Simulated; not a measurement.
# As (R-3m): phonon-mediated transition temperature

What Tc do the phonons of As (R-3m) give, and how does it depend on μ*? The cell shown first is the database's, unrelaxed.

Main program and level: unnamed code; DFT PBE, scalar-relativistic, plane waves, PAW; PAW set soft_1, in the first sound run; inputs show where later runs differ.

The database entry behind the starting cell differs from later determinations by our own check (old inner coordinate), so it need not match the best structure at ambient conditions.

## 1. Set-up

It takes space group R-3m (No. 166, trigonal). The conventional cell has a = 3.762 Å, b = 3.762 Å, c = 10.542 Å, α = 90.00°, β = 90.00°, γ = 120.00°. Nearest to As lie 3 As at 2.51 Å.

## 2. Coupling and resistivity: the database cell, unrelaxed

The run that gives the couplings also evaluates McMillan's and Allen and Dynes's formulas and, where asked, the Eliashberg equations, over a range of μ*.

The input, input.yaml:

```yaml
crystal:
  lattice:
    - [1.8807968987, 1.0858785957, 3.5140619945]
    - [-1.8807968987, 1.0858785957, 3.5140619945]
    - [0.0, -2.1717571915, 3.5140619945]
  atoms:
    - { symbol: As, position: [0.774, 0.774, 0.774] }
    - { symbol: As, position: [0.226, 0.226, 0.226] }
kpoints:
  mp_grid: { grid: [15, 15, 15] }
hamiltonian:
  xc: pbe
  pseudopotentials: { kind: paw, paw: { folder: soft_1 } }
scf:
  occupations: { method: methfessel_paxton, width: 0.2 }
output:
  eigenvalues: true
phonons:
  method: dfpt
  qmesh: [3, 3, 3]
  temperatures: { t_max: 1000, t_step: 50 }
  qpath:
    path:
      - [[0.0, 0.0, 0.0], [0.5, 0.5, 0.5]]
      - [[0.5, 0.0, 0.0], [0.0, 0.0, 0.0]]
    npoints: 6
  electrical_resistivity:
    mesh: [24, 24, 24]
    temperatures: [20.0, 50.0, 80.0, 100.0, 150.0, 200.0, 273.0, 300.0, 400.0, 500.0, 600.0, 800.0]
  superconductivity: { mesh: [24, 24, 24], eliashberg_equations: false }
```

Command:

```console
dft run input.yaml --threads 16 --pin off --max-ram 92160MiB --backend cuda --events-out ev --progress --plain --runs-dir out --max-vram 78GiB
```

Numbers of over 12 decimals in the logs are rounded to 6 here.

Log:

```text
Engine: dft, aarch64-unknown-linux-gnu
Pseudopotentials: kind: paw
Pseudopotential: As, paw, valence charge 15, recommended cutoff 420 eV (normal), soft_1/As.paw
Functional definition: PBE
  parameter kappa = 0.804
  parameter beta = 0.066725
  exchange = pbe_x(kappa = kappa, mu = beta*pi^2/3)
  correlation = pbe_c(beta = beta)
[...]
Crystal: 2 atoms, lattice volume = 43.061 Å³
Basis set: ecut = 420 eV, 845 PW (Γ), exchange–correlation on 60×60×60 points (8 copies of the dense FFT grid, shifted against one another)
Bands: 19, of which v1, the nominal top of the filled ones, is band 15 counted from 1 (14 counted from 0)
Symmetry: 12 space group operations
k-points: 344 of 3375
Non-local potential: As, projectors of the file, l = 0: 2, l = 1: 2, l = 2: 3, l = 3: 1
PAW form: soft (Blöchl's): semilocal exchange-correlation on the pseudo side does not see the compensation charge
PAW one-centre angular grid: As, 590 points (default); XC on 64 Gauss nodes
Initial density: superposition of atomic densities (chi_scale 0.1, normalization cell)
Initial wavefunctions: pseudopotential atomic-orbital guess
[...]
Functional: x = pbe(κ = 0.804, μ = 0.219515), c = pbe(β = 0.066725)
SCF iter   1: F=—  HF=-9712.263410 eV  |F-HF|=—  |Δ(HF+E_count)|=         —  Δρ=2.42e-2  dr2=1.64e-1  ethr=3.10e-3  ⟨swp⟩=5.0  Hψ=29624  notcnv=0
preconditioner: auto → Kerker (q_TF=auto, 2.569 Å⁻¹)  [metal: Δε(μ)=0.030 eV  Ē_g=10.275 eV  σ=0.200 eV  W_gap=0.13  n_scr=14 (ndim 8)  ℏωp=17.9 eV  f_vac=0.000  D(μ)=0.18/eV (n_scr^D=0)]
SCF iter   2: F=—  HF=-9712.260276 eV  |F-HF|=—  |Δ(HF+E_count)|=   3.13e-3  S|Δr|=    0.00e0  Δρ=1.56e-2  dr2=7.33e-2  ethr=5.45e-4  ⟨swp⟩=1.0  Hψ=9288  notcnv=0
[...]
SCF iter  12: F=-9712.258859 eV  HF=-9712.258859 eV  |F-HF|=0.00e0  |Δ(HF+E_count)|=  5.46e-12  S|Δr|=    0.00e0  Δρ=8.09e-8  dr2=1.78e-12  ethr=1.00e-12  ⟨swp⟩=5.1  Hψ=28466  notcnv=0
SCF 1 converged in 12 iterations: F = -9712.258859 eV  dr2 = 1.78e-12
  greatest PAW one-centre occupation: 0.999 electrons in one spin orbital (limit 2), on the As atom at site 1 (counted from 0), in its partial waves of l = 2
[...]
NSCF: frozen V_eff on 344 k-points, pencils in batches of 32, up to order 76
[...]
NSCF: frozen V_eff on 344 k-points
[...]
DFPT response loops at q = (0, 0, 0) (fractional): preconditioner auto → Kerker (q_TF=auto, 2.569 Å⁻¹) (partly filled bands, converged f_vac=0.006); β = 1.00, the filter's whole step (`scf.mixing.beta` (0.50) is not read by the response loops under this deck's `scf.mixing.preconditioner`; to damp them name `kerker` or `kerker_dos`, under which they read `scf.mixing.beta`, and type it under 1.00, their step now; both keys bind the ground state too); Anderson in place of MSR1; while a model of the screening serves, it and β = 1 on shorter waves in the place of filter and β
[...]
NSCF: frozen V_eff on 344 k-points
[...]
DFPT response loops at q = (0, 0, 0.333333) (fractional): mixed as the last ones told, above
[...]
DFPT response loops at q = (0, 0.333333, 0.333333) (fractional): mixed as the last ones told, above
[...]
DFPT response loops at q = (0, 0.333333, -0.333333) (fractional): mixed as the last ones told, above
[...]
DFPT response loops at q = (0.333333, 0.333333, 0.333333) (fractional): mixed as the last ones told, above
[...]
DFPT response loops at q = (0.333333, 0.333333, -0.333333) (fractional): mixed as the last ones told, above
[...]
SCF iter   1: F=—  HF=-9712.263410 eV  |F-HF|=—  |Δ(HF+E_count)|=         —  Δρ=2.42e-2  dr2=1.64e-1  ethr=3.10e-3  ⟨swp⟩=5.0  Hψ=29624  notcnv=0
SCF iter   2: F=—  HF=-9712.260276 eV  |F-HF|=—  |Δ(HF+E_count)|=   3.13e-3  S|Δr|=    0.00e0  Δρ=1.56e-2  dr2=7.33e-2  ethr=5.45e-4  ⟨swp⟩=1.0  Hψ=9288  notcnv=0
SCF iter   3: F=—  HF=-9712.258635 eV  |F-HF|=—  |Δ(HF+E_count)|=   1.64e-3  S|Δr|=    0.00e0  Δρ=2.16e-3  dr2=2.82e-3  ethr=2.44e-4  ⟨swp⟩=2.0  Hψ=7632  notcnv=0
SCF iter   4: F=—  HF=-9712.258311 eV  |F-HF|=—  |Δ(HF+E_count)|=   3.24e-4  S|Δr|=    0.00e0  Δρ=1.29e-3  dr2=8.56e-4  ethr=9.39e-6  ⟨swp⟩=2.0  Hψ=11698  notcnv=0
[...]
SCF 2 converged in 12 iterations: F = -9712.258859 eV  dr2 = 1.79e-12
[...]
SCF converged after 12 iterations
[...]
mean free path at 50 K (of a tensor a third of its trace): 390 nm by what each carries, 346 by the Fermi surface alone
  Hall coefficient in a weak field at 50 K (a third of the trace): 3.545e-9 m³/C (as a tensor it moves by 12.9 % between the two finest meshes); by each state's relaxation time: 3.168e-9 m³/C; by a constant relaxation time: 2.151e-9 m³/C
  mean free path at 80 K (of a tensor a third of its trace): 163 nm by what each carries, 147 by the Fermi surface alone
  Hall coefficient in a weak field at 80 K (a third of the trace): 3.807e-9 m³/C (as a tensor it moves by 8.9 % between the two finest meshes); by each state's relaxation time: 3.417e-9 m³/C; by a constant relaxation time: 2.128e-9 m³/C
  mean free path at 100 K (of a tensor a third of its trace): 113 nm by what each carries, 103 by the Fermi surface alone
  Hall coefficient in a weak field at 100 K (a third of the trace): 3.899e-9 m³/C (as a tensor it moves by 8.6 % between the two finest meshes); by each state's relaxation time: 3.504e-9 m³/C; by a constant relaxation time: 2.114e-9 m³/C
  mean free path at 150 K (of a tensor a third of its trace): 63.4 nm by what each carries, 58.4 by the Fermi surface alone
  Hall coefficient in a weak field at 150 K (a third of the trace): 3.962e-9 m³/C (as a tensor it moves by 8.5 % between the two finest meshes); by each state's relaxation time: 3.566e-9 m³/C; by a constant relaxation time: 2.087e-9 m³/C
  mean free path at 200 K (of a tensor a third of its trace): 44.3 nm by what each carries, 41.1 by the Fermi surface alone
  Hall coefficient in a weak field at 200 K (a third of the trace): 3.962e-9 m³/C (as a tensor it moves by 8.0 % between the two finest meshes); by each state's relaxation time: 3.570e-9 m³/C; by a constant relaxation time: 2.067e-9 m³/C
  mean free path at 273 K (of a tensor a third of its trace): 31.0 nm by what each carries, 29.0 by the Fermi surface alone
  Hall coefficient in a weak field at 273 K (a third of the trace): 3.937e-9 m³/C (as a tensor it moves by 7.7 % between the two finest meshes); by each state's relaxation time: 3.553e-9 m³/C; by a constant relaxation time: 2.035e-9 m³/C
  mean free path at 300 K (of a tensor a third of its trace): 27.9 nm by what each carries, 26.1 by the Fermi surface alone
  Hall coefficient in a weak field at 300 K (a third of the trace): 3.924e-9 m³/C (as a tensor it moves by 7.7 % between the two finest meshes); by each state's relaxation time: 3.543e-9 m³/C; by a constant relaxation time: 2.018e-9 m³/C
  mean free path at 400 K (of a tensor a third of its trace): 20.3 nm by what each carries, 19.3 by the Fermi surface alone
  Hall coefficient in a weak field at 400 K (a third of the trace): 3.845e-9 m³/C (as a tensor it moves by 7.7 % between the two finest meshes); by each state's relaxation time: 3.477e-9 m³/C; by a constant relaxation time: 1.928e-9 m³/C
  mean free path at 500 K (of a tensor a third of its trace): 15.9 nm by what each carries, 15.3 by the Fermi surface alone
  Hall coefficient in a weak field at 500 K (a third of the trace): 3.723e-9 m³/C (as a tensor it moves by 7.9 % between the two finest meshes); by each state's relaxation time: 3.371e-9 m³/C; by a constant relaxation time: 1.788e-9 m³/C
  mean free path at 600 K (of a tensor a third of its trace): 13.0 nm by what each carries, 12.7 by the Fermi surface alone
  Hall coefficient in a weak field at 600 K (a third of the trace): 3.570e-9 m³/C (as a tensor it moves by 8.3 % between the two finest meshes); by each state's relaxation time: 3.232e-9 m³/C; by a constant relaxation time: 1.608e-9 m³/C
  mean free path at 800 K (of a tensor a third of its trace): 9.42 nm by what each carries, 9.48 by the Fermi surface alone
  Hall coefficient in a weak field at 800 K (a third of the trace): 3.208e-9 m³/C (as a tensor it moves by 9.8 % between the two finest meshes); by each state's relaxation time: 2.898e-9 m³/C; by a constant relaxation time: 1.189e-9 m³/C
  the resistivity times a path that all electrons share, by the Fermi surface of the deck's mesh alone (a third of the trace): 5.528e-15 Ω·m²
  not converged in the mesh (λ; λ_tr; the resistivity at 20 K by 40.13 %; the resistivity at 50 K by 33.72 %; the resistivity at 80 K by 31.60 %; the resistivity at 100 K by 30.27 %; the resistivity at 150 K by 28.49 %; the resistivity at 200 K by 28.11 %; the resistivity at 273 K by 27.50 %; the resistivity at 300 K by 27.26 %; the resistivity at 400 K by 26.26 %; the resistivity at 500 K by 25.17 %; the resistivity [...]
  vibrations of 27 cells: unjudged by the run; compare a larger repeat
  the changes of the potential over all sites missed a rigid shift's by 0.00 % (the site terms' by 0.00 %)
  at the force constants' own smearing the fine mesh and the k-points of their solves give squared frequencies that differ by 3.5 % of the larger at the most, at (0.3333, 0.3333, -0.3333)
--- Superconductivity: potentials and phonons of a 3×3×3 supercell ---
  pairing by harmonic phonons, in the closed forms alone; spin fluctuations are left out, and so is spin–orbit coupling
           mesh         λ    ħω_log (meV)  μ* declared at (meV)
       24×24×24    0.1418          11.684               17.178
       12×12×12    0.1337          12.266               17.153
          6×6×6    0.1592          12.550               16.111
  λ by the species' shares of the modes' patterns: As 0.1418
  transition temperature on the deck's mesh (K), isotropic and anisotropic, restricted to the Fermi surface (FSR) and over the full bandwidth (FBW), and the last with the density of states resolved in a narrower window:
        μ*   McMillan   Allen–Dynes      iso. FSR      iso. FBW    aniso. FSR    aniso. FBW  narrow window
      0.08      0.000         0.000             -             -             -             -              -
      0.10      0.000         0.000             -             -             -             -              -
      0.12      0.000         0.000             -             -             -             -              -
      0.13      0.000         0.000             -             -             -             -              -
      0.14          -             -             -             -             -             -              -
      0.16          -             -             -             -             -             -              -
      0.20          -             -             -             -             -             -              -
  not judged without the Eliashberg equations: between neighbouring meshes, the two finest first, λ moves by 5.68 % and 19.04 %
  vibrations of 27 cells: unjudged by the run; compare a larger repeat
  the changes of the potential over all sites missed a rigid shift's by 0.00 % (the site terms' by 0.00 %)
  at the force constants' own smearing the fine mesh and the k-points of their solves give squared frequencies that differ by 3.5 % of the larger at the most, at (0.3333, 0.3333, -0.3333)
```

Elapsed: 65 s, on 1 × NVIDIA GB200 with 16 threads of Arm Neoverse V2, shared host; peak memory 3.3 GiB.

In the SCF lines HF is the Harris–Foulkes energy and dr2 the Hartree energy of the density residual, in eV; the loop may stop once dr2 is under the threshold and the program's other checks hold. Hψ counts applications of the Hamiltonian.

This step gave:

- volume per atom: 21.53 Å³/atom
- metallic on mesh: yes
- gap on the k-mesh: 0 eV
- zero point energy: 0.05680 eV/cell
- share of imaginary modes in the plain interpolation between solved wavevectors: 0
- highest frequency, solved or plainly interpolated: 265.3 cm⁻¹
- Debye temperature (second moment): 311 K
- resistivity at 300 K: 21.12 μΩ cm, mean of the axes
- coupling constant λ: 0.1418
- density of states at the Fermi level: 0.09333 states/eV a spin and cell
- log mean phonon energy ħω_log: 11.68 meV
- transport coupling constant λ_tr: 0.1443, 0.1443, 0.1304 (xx, yy, zz)
- Drude plasma energy: 2.709, 2.709, 2.757 eV (xx, yy, zz)
- resistivity times mean free path: 57.99, 57.99, 49.86 × 10⁻¹⁶ Ω m² (xx, yy, zz)
- second-moment phonon energy ħω₂: 17.18 meV
- coupling λ by branch: 0.0383, 0.0273, 0.0263, 0.0268, 0.0141, 0.00891 (branches by rank of frequency)

An empty cell: under 1 mK by a formula, or no transition down to the floor of the Eliashberg search. Transition temperatures:

| μ* | McMillan Tc (K) | Allen–Dynes Tc (K) |
| --- | --- | --- |
| 0.08 | - | - |
| 0.1 | - | - |
| 0.12 | - | - |
| 0.13 | - | - |
| 0.14 | - | - |
| 0.16 | - | - |
| 0.2 | - | - |

## 3. Resistivity: PseudoDojo files

Another set of potentials is tried, at its own relaxed cell, which can differ from that of the runs before.

This step: DFT PBE, scalar-relativistic, plane waves, PseudoDojo norm-conserving pseudopotentials.

input.yaml, the sections that differ from step 2:

```yaml
crystal:
  lattice:
    - [1.9073027565, 1.1011817599, 3.5814774847]
    - [-1.9073027565, 1.1011817599, 3.5814774847]
    - [0.0, -2.2023635198, 3.5814774847]
  atoms:
    - { symbol: As, position: [0.7733582927, 0.7733582927, 0.7733582927] }
    - { symbol: As, position: [0.2266417073, 0.2266417073, 0.2266417073] }
hamiltonian:
  xc: pbe
  pseudopotentials: { kind: nc, accuracy: standard }
# kpoints, scf, output, phonons: as in step 2
```

Log:

```text
[...]
Crystal: 2 atoms, lattice volume = 45.133 Å³
Basis set: ecut = 1142.878222 eV, 3985 PW (Γ), exchange–correlation on 96×96×96 points (8 copies of the dense FFT grid, shifted against one another)
Bands: 19, of which v1, the nominal top of the filled ones, is band 15 counted from 1 (14 counted from 0)
Symmetry: 12 space group operations
k-points: 344 of 3375
[...]
SCF iter   1: F=—  HF=-5772.452435 eV  |F-HF|=—  |Δ(HF+E_count)|=         —  Δρ=2.31e-2  dr2=1.59e-1  ethr=3.10e-3  ⟨swp⟩=5.8  Hψ=31570  notcnv=0
[...]
SCF iter   2: F=—  HF=-5772.443674 eV  |F-HF|=—  |Δ(HF+E_count)|=   8.76e-3  S|Δr|=    0.00e0  Δρ=1.43e-2  dr2=6.61e-2  ethr=5.31e-4  ⟨swp⟩=1.0  Hψ=9288  notcnv=0
[...]
SCF iter  11: F=-5772.444736 eV  HF=-5772.444736 eV  |F-HF|=0.00e0  |Δ(HF+E_count)|=  7.64e-11  S|Δr|=    0.00e0  Δρ=8.55e-8  dr2=3.67e-12  ethr=1.00e-12  ⟨swp⟩=6.1  Hψ=28154  notcnv=0
SCF 1 converged in 11 iterations: F = -5772.444736 eV  dr2 = 3.67e-12
[...]
NSCF: frozen V_eff on 344 k-points, pencils in batches of 32, up to order 76
[...]
NSCF: frozen V_eff on 344 k-points
[...]
SCF iter   1: F=—  HF=-5772.452435 eV  |F-HF|=—  |Δ(HF+E_count)|=         —  Δρ=2.31e-2  dr2=1.59e-1  ethr=3.10e-3  ⟨swp⟩=5.8  Hψ=31570  notcnv=0
[...]
SCF iter   5: F=—  HF=-5772.444489 eV  |F-HF|=—  |Δ(HF+E_count)|=   7.93e-4  S|Δr|=    0.00e0  Δρ=1.67e-4  dr2=8.40e-6  ethr=1.15e-6  ⟨swp⟩=2.0  Hψ=8262  notcnv=0
[...]
SCF 2 converged in 11 iterations: F = -5772.444736 eV  dr2 = 3.71e-12
[...]
SCF converged after 11 iterations
[...]
vibrations of 27 cells: unjudged by the run; compare a larger repeat
[...]
--- Superconductivity: potentials and phonons of a 3×3×3 supercell ---
[...]
mesh         λ    ħω_log (meV)  μ* declared at (meV)
       24×24×24    0.1441          11.539               16.264
       12×12×12    0.1368          12.020               16.243
          6×6×6    0.1602          12.187               15.408
  λ by the species' shares of the modes' patterns: As 0.1441
[...]
0.08      0.000         0.000             -             -             -             -              -
      0.10      0.000         0.000             -             -             -             -              -
      0.12      0.000         0.000             -             -             -             -              -
      0.13      0.000         0.000             -             -             -             -              -
      0.14          -             -             -             -             -             -              -
      0.16          -             -             -             -             -             -              -
      0.20          -             -             -             -             -             -              -
[...]
vibrations of 27 cells: unjudged by the run; compare a larger repeat
[...]
```

Wall time 1.9 min (1 × NVIDIA GB200 with 16 threads); peak memory 6.6 GiB.

Numbers from this step:

```yaml
volume_per_atom: 22.57 Å³/atom
zero_point_energy: 0.05333 eV/cell
highest_frequency_solved_or_plainly_interpolated: 256.7 cm⁻¹
debye_temperature_second_moment: 290 K
resistivity_at_300_k: 23.73 μΩ cm, mean of the axes
coupling_constant_lambda: 0.1441
density_of_states_at_the_fermi_level: 0.09426 states/eV a spin and cell
log_mean_phonon_energy_omega_log: 11.54 meV
transport_coupling_constant_lambda_tr: 0.1463, 0.1463, 0.1359 (xx, yy, zz)
drude_plasma_energy: 2.588, 2.588, 2.636 eV (xx, yy, zz)
resistivity_times_mean_free_path: 61, 61, 54.02 × 10⁻¹⁶ Ω m² (xx, yy, zz)
second_moment_phonon_energy_omega: 16.26 meV
coupling_lambda_by_branch: 0.0359, 0.0265, 0.0271, 0.0303, 0.0155, 0.00868 (branches by rank of frequency)
```

An empty cell: under 1 mK by a formula, or no transition down to the floor of the Eliashberg search. Transition temperatures:

| μ* | McMillan Tc (K) | Allen–Dynes Tc (K) |
| --- | --- | --- |
| 0.08 | - | - |
| 0.1 | - | - |
| 0.12 | - | - |
| 0.13 | - | - |
| 0.14 | - | - |
| 0.16 | - | - |
| 0.2 | - | - |

[end of part 1 of 2]

[Logs are printed without paths, hosts, clocks, repeated set-up lines and the standing remarks that a program may print on its own settings, such as how far it seeks lower states.]

[Hosts, paths, dates, database ids (printed as entryN), source tags and the programs' standing remarks are cut or masked in the printed files.]
